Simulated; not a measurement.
# Tc of YbCdCu4 (F-43m) from its phonons, part 2 of 2

Wanted: λ, ω_log and Tc of YbCdCu4 (F-43m). The cell shown first is a relaxed one, from steps not shown here.

DFT PBEsol, scalar-relativistic, plane waves, PAW; PAW set soft_1.

So far, coupling constant λ: step 2 (electron–phonon run: q 2×2×2, k 6×6×6, scattering 8×8×8) 0.206. Also log mean phonon energy ħω_log (meV): step 2 14.6.

## 3. Coupling and resistivity: scattering mesh 12×12×12

The next rung changes the scattering mesh, which samples the Fermi surface.

input.yaml

```yaml
crystal:
  lattice:
    - [0.0, 3.5377327203, 3.5377327203]
    - [3.5377327203, 0.0, 3.5377327203]
    - [3.5377327203, 3.5377327203, 0.0]
  atoms:
    - { symbol: Yb, position: [0.75, 0.75, 0.75] }
    - { symbol: Cd, position: [0.0, 0.0, 0.0] }
    - { symbol: Cu, position: [0.3743553403, 0.3743553403, 0.3743553403] }
    - { symbol: Cu, position: [0.8769339792, 0.3743553403, 0.3743553403] }
    - { symbol: Cu, position: [0.3743553403, 0.3743553403, 0.8769339792] }
    - { symbol: Cu, position: [0.3743553403, 0.8769339792, 0.3743553403] }
kpoints:
  mp_grid: { grid: [6, 6, 6] }
hamiltonian:
  xc: pbesol
  pseudopotentials: { kind: paw, paw: { folder: soft_1 }, xc_functional: pbe }
scf:
  occupations: { method: methfessel_paxton, width: 0.2 }
output:
  eigenvalues: true
phonons:
  method: dfpt
  qmesh: [2, 2, 2]
  temperatures: { t_max: 1000, t_step: 50 }
  qpath:
    path:
      - [[0.0, 0.0, 0.0], [-0.5, -0.5, 0.0], [-0.375, -0.375, 0.25]]
      - [[-0.375, 0.0, 0.375], [0.0, 0.0, 0.0], [0.0, 0.0, 0.5], [-0.5, -0.25, 0.25], [-0.5, -0.5, 0.0]]
    npoints: 10
  electrical_resistivity:
    mesh: [12, 12, 12]
    temperatures: [20.0, 50.0, 80.0, 100.0, 150.0, 200.0, 273.0, 300.0, 400.0, 500.0, 600.0, 800.0]
  superconductivity: { mesh: [12, 12, 12] }
```

Started as:

```console
dft run input.yaml --threads 8 --pin off --max-ram 20480MiB --backend cpu --events-out ev --progress --plain --runs-dir out
```

Numbers of over 12 decimals in the logs are rounded to 6 here.

The program printed:

```text
[...]
Crystal: 6 atoms, lattice volume = 88.553 Å³
Basis set: ecut = 420 eV, 1759 PW (Γ), exchange–correlation on 72×72×72 points (8 copies of the dense FFT grid, shifted against one another)
Bands: 72, of which v1, the nominal top of the filled ones, is band 60 counted from 1 (59 counted from 0)
Symmetry: 24 space group operations
k-points: 16 of 216 (time reversal used)
[...]
SCF iter   1: F=—  HF=-48226.704262 eV  |F-HF|=—  |Δ(HF+E_count)|=         —  Δρ=3.83e-1  dr2=9.29e1  ethr=3.10e-3  ⟨swp⟩=5.9  Hψ=4762  notcnv=0  defer=1
[...]
SCF iter  22: F=-48217.158879 eV  HF=-48217.158879 eV  |F-HF|=1.46e-11  |Δ(HF+E_count)|=    0.00e0  S|Δr|=    0.00e0  Δρ=2.93e-8  dr2=9.47e-13  ethr=1.00e-12  ⟨swp⟩=5.9  Hψ=6157  notcnv=0
SCF 1 converged in 22 iterations: F = -48217.158879 eV  dr2 = 9.47e-13
[...]
SCF iter   2: F=-48217.158879 eV  HF=-48217.158879 eV  |F-HF|=0.00e0  |Δ(HF+E_count)|=   2.60e-6  S|Δr|=    0.00e0  Δρ=3.10e-8  dr2=4.36e-13  ethr=1.00e-12  ⟨swp⟩=10.6  Hψ=7252  notcnv=0
SCF 2 converged in 2 iterations: F = -48217.158879 eV  dr2 = 4.36e-13
[...]
NSCF: frozen V_eff on 16 k-points
[...]
SCF iter   1: F=—  HF=-48226.704262 eV  |F-HF|=—  |Δ(HF+E_count)|=         —  Δρ=3.83e-1  dr2=9.29e1  ethr=3.10e-3  ⟨swp⟩=5.9  Hψ=4762  notcnv=0  defer=1
[...]
SCF iter  22: F=-48217.158879 eV  HF=-48217.158879 eV  |F-HF|=1.46e-11  |Δ(HF+E_count)|=  7.28e-12  S|Δr|=    0.00e0  Δρ=2.97e-8  dr2=9.60e-13  ethr=1.00e-12  ⟨swp⟩=2.2  Hψ=2947  notcnv=0
SCF 3 converged in 22 iterations: F = -48217.158879 eV  dr2 = 9.60e-13
[...]
SCF converged after 22 iterations
[...]
Free energy (F): -48217.158879 eV
[...]
Internal energy: -48217.261705 eV  (E = F + TS)
E sigma→0 (E₀):  -48217.184586 eV
Entropy (-TS):   0.102826 eV (17.138 meV/atom)
Fermi energy:    16.561848 eV
[...]
--- Band table (eV; the first three rows and the last of 16) ---
  k-point 0: bands = [... 56 lower, 16.3253, 16.4262, 16.4262, 16.4262, 16.6554, 18.0149, 18.0149, 19.5571, ... 8 higher]
  k-point 1: bands = [... 56 lower, 16.3277, 16.3290, 16.4499, 16.4499, 16.7593, 18.0537, 18.0537, 19.9637, ... 8 higher]
  k-point 2: bands = [... 56 lower, 16.3335, 16.3362, 16.5876, 16.5876, 16.7569, 18.2645, 18.2645, 19.4895, ... 8 higher]
  k-point 15: bands = [... 56 lower, 16.3344, 16.3366, 16.3434, 16.3634, 17.2497, 18.5148, 19.3659, 19.6958, ... 8 higher]
[...]
ASR residual: 1.496e-5 → 0.000e0 eV/Å²; symmetrization residual: 1.470e-7 eV/Å²
  ASR residual per site (eV/Å²): 1.31e-5 2.03e-6 1.50e-5 1.50e-5 1.50e-5 1.50e-5
[...]
--- Phonons (arbitrary-q DFPT): 3 irreducible q on the 2×2×2 mesh ---
[...]
interpolated dispersion: 62 rows × 18 modes
[...]
--- Electrical resistivity: potentials and phonons of a 2×2×2 supercell ---
[...]
at the Fermi level of each mesh (of a tensor a third of its trace):
[...]
12×12×12                     2.4263              2.4342    0.1658    0.1981          14.266
          6×6×6                     3.7462              1.9783    0.2652    0.3202          14.735
          3×3×3                     7.6406              2.0057    0.4495    0.5431          15.170
  resistivity on the deck's mesh, µΩ·cm:
[...]
20.00     1.3473e-1              no     1.3473e-1     1.3473e-1     1.3473e-1       2.1604e-1         1.4743e-1
     50.00      2.3394e0              no      2.3394e0      2.3394e0      2.3394e0        2.9717e0          2.3652e0
     80.00      6.4827e0              no      6.4827e0      6.4827e0      6.4827e0        7.4907e0          6.5081e0
    100.00      9.4846e0              no      9.4846e0      9.4846e0      9.4846e0        1.0665e1          9.5088e0
    150.00      1.6705e1              no      1.6705e1      1.6705e1      1.6705e1        1.8325e1          1.6723e1
    200.00      2.3268e1              no      2.3268e1      2.3268e1      2.3268e1        2.5353e1          2.3272e1
    273.00      3.1576e1              no      3.1576e1      3.1576e1      3.1576e1        3.4391e1          3.1547e1
    300.00      3.4247e1              no      3.4247e1      3.4247e1      3.4247e1        3.7365e1          3.4187e1
    400.00      4.2391e1              no      4.2391e1      4.2391e1      4.2391e1        4.6675e1          4.2219e1
    500.00      4.8298e1              no      4.8298e1      4.8298e1      4.8298e1        5.3670e1          4.7964e1
    600.00      5.2796e1              no      5.2796e1      5.2796e1      5.2796e1        5.8910e1          5.2338e1
    800.00      6.0133e1              no      6.0133e1      6.0133e1      6.0133e1        6.6881e1          5.9426e1
[...]
vibrations of 8 cells: unjudged by the run; compare a larger repeat
[...]
--- Superconductivity: potentials and phonons of a 2×2×2 supercell ---
           mesh         λ    ħω_log (meV)  μ* declared at (meV)
       12×12×12    0.1658          14.266               16.680
          6×6×6    0.2652          14.735               17.012
          3×3×3    0.4495          15.170               17.276
  λ by the species' shares of the modes' patterns: Yb 0.0321, Cd 0.0277, Cu 0.1061
[...]
0.08      0.000         0.000    none_found    none_found    none_found    none_found     none_found
      0.10      0.000         0.000    none_found    none_found    none_found    none_found     none_found
      0.12      0.000         0.000    none_found    none_found    none_found    none_found     none_found
      0.13      0.000         0.000    none_found    none_found    none_found    none_found     none_found
      0.14      0.000         0.000    none_found    none_found    none_found    none_found     none_found
      0.16          -             -    none_found    none_found    none_found    none_found     none_found
      0.20          -             -    none_found    none_found    none_found    none_found     none_found
  none_found: no transition down to 0.1 K
[...]
not converged in the mesh (λ): between neighbouring meshes, the two finest first, λ moves by 59.92 % and 69.51 % and the anisotropic transition temperature over the full bandwidth at μ* = 0.13 by nothing (neither mesh has one) and (not known); converged means that the two finest part by at most 2.00 % and 5.00 %
  vibrations of 8 cells: unjudged by the run; compare a larger repeat
[...]
```

Elapsed: 11 min, on 8 threads of Arm Neoverse V2, shared host; peak memory 7.4 GiB; 66 min of CPU time.

This step gave:

```
resistivity at 300 K                 : 34.25 μΩ cm
coupling constant λ                  : 0.1658
density of states at the Fermi level : 2.426 states/eV a spin and cell
log mean phonon energy ħω_log        : 14.27 meV
transport coupling constant λ_tr     : 0.1981, 0.1981, 0.1981 (xx, yy, zz)
Drude plasma energy                  : 2.434, 2.434, 2.434 eV (xx, yy, zz)
resistivity times mean free path     : 23.41, 23.41, 23.41 × 10⁻¹⁶ Ω m² (xx, yy, zz)
second-moment phonon energy ħω₂      : 16.68 meV
```

An empty cell: under 1 mK by a formula, or no transition down to the floor of the Eliashberg search. Transition temperatures:

| μ* | McMillan Tc (K) | Allen–Dynes Tc (K) |
| --- | --- | --- |
| 0.08 | - | - |
| 0.1 | - | - |
| 0.12 | - | - |
| 0.13 | - | - |
| 0.14 | - | - |
| 0.16 | - | - |
| 0.2 | - | - |

The Eliashberg function α²F has structure finer than the step of the table below, so its rows give means over 1 meV, whole bins alone (the curve runs from 0.133 to 34.0 meV). Peaks (meV: height): α²F 9.2: 0.0608, 11.1: 0.0806, 12.9: 0.0857, 15.1: 0.199, 20.4: 0.134, 22.8: 0.0964, 25.0: 0.0925; α²F tr 11.1: 0.101, 12.4: 0.0981, 14.3: 0.166, 15.1: 0.236, 17.2: 0.0936, 20.4: 0.160, 23.6: 0.122.

Eliashberg function α²F against phonon energy; means over each step:

| phonon energy (meV) | α²F | α²F tr |
| --- | --- | --- |
| 1 | 1.8e-5 | 4.6e-5 |
| 2 | 5.1e-4 | 6.7e-4 |
| 3 | 0.00175 | 0.00261 |
| 4 | 0.00377 | 0.00564 |
| 5 | 0.00644 | 0.00916 |
| 6 | 0.00985 | 0.0136 |
| 7 | 0.0145 | 0.0205 |
| 8 | 0.0286 | 0.0417 |
| 9 | 0.0476 | 0.0559 |
| 10 | 0.00579 | 0.00597 |
| 11 | 0.0448 | 0.0548 |
| 12 | 0.0594 | 0.0752 |
| 13 | 0.0597 | 0.0677 |
| 14 | 0.0835 | 0.108 |
| 15 | 0.149 | 0.168 |
| 16 | 0.0871 | 0.0915 |
| 17 | 0.0612 | 0.0802 |
| 18 | 0.0565 | 0.0714 |
| 19 | 0.0681 | 0.0942 |
| 20 | 0.0870 | 0.108 |
| 21 | 0.0498 | 0.0552 |
| 22 | 0.0471 | 0.0389 |
| 23 | 0.0911 | 0.101 |
| 24 | 0.0612 | 0.0707 |
| 25 | 0.0564 | 0.0521 |
| 26 | 0.0300 | 0.0283 |
| 27 | 0.0186 | 0.0141 |
| 28 | 0.00621 | 0.00387 |
| 29 | 0.00835 | 0.00530 |
| 30 | 0.0137 | 0.0116 |
| 31 | 0.0159 | 0.0172 |
| 32 | 0.0120 | 0.0132 |
| 33 | 0.00570 | 0.00471 |

The Eliashberg function α²F has structure finer than the step of the table below, so its rows give means over 2 meV, whole bins alone (the curve runs from 0.133 to 34.0 meV). Peaks (meV: height): α²F 15.1: 0.199, 20.4: 0.134, 22.8: 0.0964, 25.0: 0.0925; Yb 9.2: 0.0342, 11.1: 0.0428, 15.3: 0.0329, 20.7: 0.0117; Cd 9.2: 0.0216, 12.9: 0.0357, 15.1: 0.0598; Cu 15.6: 0.112, 20.4: 0.118, 22.8: 0.0925, 25.0: 0.0904.

Eliashberg function α²F against phonon energy; means over each step:

| phonon energy (meV) | α²F | Yb | Cd | Cu |
| --- | --- | --- | --- | --- |
| 2 | 6.0e-4 | 2.1e-4 | 1.2e-4 | 2.6e-4 |
| 4 | 0.00384 | 0.00136 | 8.5e-4 | 0.00164 |
| 6 | 0.00996 | 0.00393 | 0.00231 | 0.00370 |
| 8 | 0.0308 | 0.0156 | 0.00900 | 0.00625 |
| 10 | 0.0214 | 0.0114 | 0.00655 | 0.00341 |
| 12 | 0.0638 | 0.0150 | 0.0159 | 0.0329 |
| 14 | 0.0839 | 0.00901 | 0.0227 | 0.0522 |
| 16 | 0.101 | 0.0175 | 0.0190 | 0.0643 |
| 18 | 0.0608 | 0.00653 | 0.00334 | 0.0509 |
| 20 | 0.0832 | 0.00734 | 0.00279 | 0.0730 |
| 22 | 0.0494 | 0.00140 | 6.1e-4 | 0.0474 |
| 24 | 0.0674 | 0.00188 | 8.1e-4 | 0.0647 |
| 26 | 0.0344 | 2.0e-4 | 1.3e-4 | 0.0341 |
| 28 | 0.00813 | 0 | 0 | 0.00808 |
| 30 | 0.0139 | 0 | 0 | 0.0138 |
| 32 | 0.0118 | 0 | 0 | 0.0118 |

## 4. Outcome

* meshes: q 2×2×2, k 6×6×6, scattering 12×12×12
* coupling constant λ: 0.166
* log mean phonon energy ħω_log: 14.3 meV

**Reading.** In the last run (PBEsol, q 2×2×2, k 6×6×6, scattering 12×12×12), with λ = 0.17 and ħω_log = 14.3 meV, Tc at μ* = 0.13 is under 1 mK by the formulas. In that run Allen and Dynes's formula gives no transition above 0.05 K at μ* = 0.10 or more. By the run's own test λ is not converged in the fine mesh: it moves by 60 % between the two finest, and by up to 80 % in the other runs. The run's transport test calls it not converged in the mesh; ρ(300 K) moves by 132 % in the component that moves most. These meshes are coarse. Over the runs, λ takes the values 0.206 and 0.166, in the order shown. In this family the pairing and the mass enhancement may come from spin or valence fluctuations and not from phonons. μ* is a typed number, phonons are harmonic, and spin fluctuations are left out; with λ this near or under μ*(1 + 0.62 λ), the formulas give Tc only to its order of magnitude, or none.

[Logs are printed without paths, hosts, clocks, repeated set-up lines and the standing remarks that a program may print on its own settings, such as how far it seeks lower states.]

[Hosts, paths, dates, database ids (printed as entryN), source tags and the programs' standing remarks are cut or masked in the printed files.]
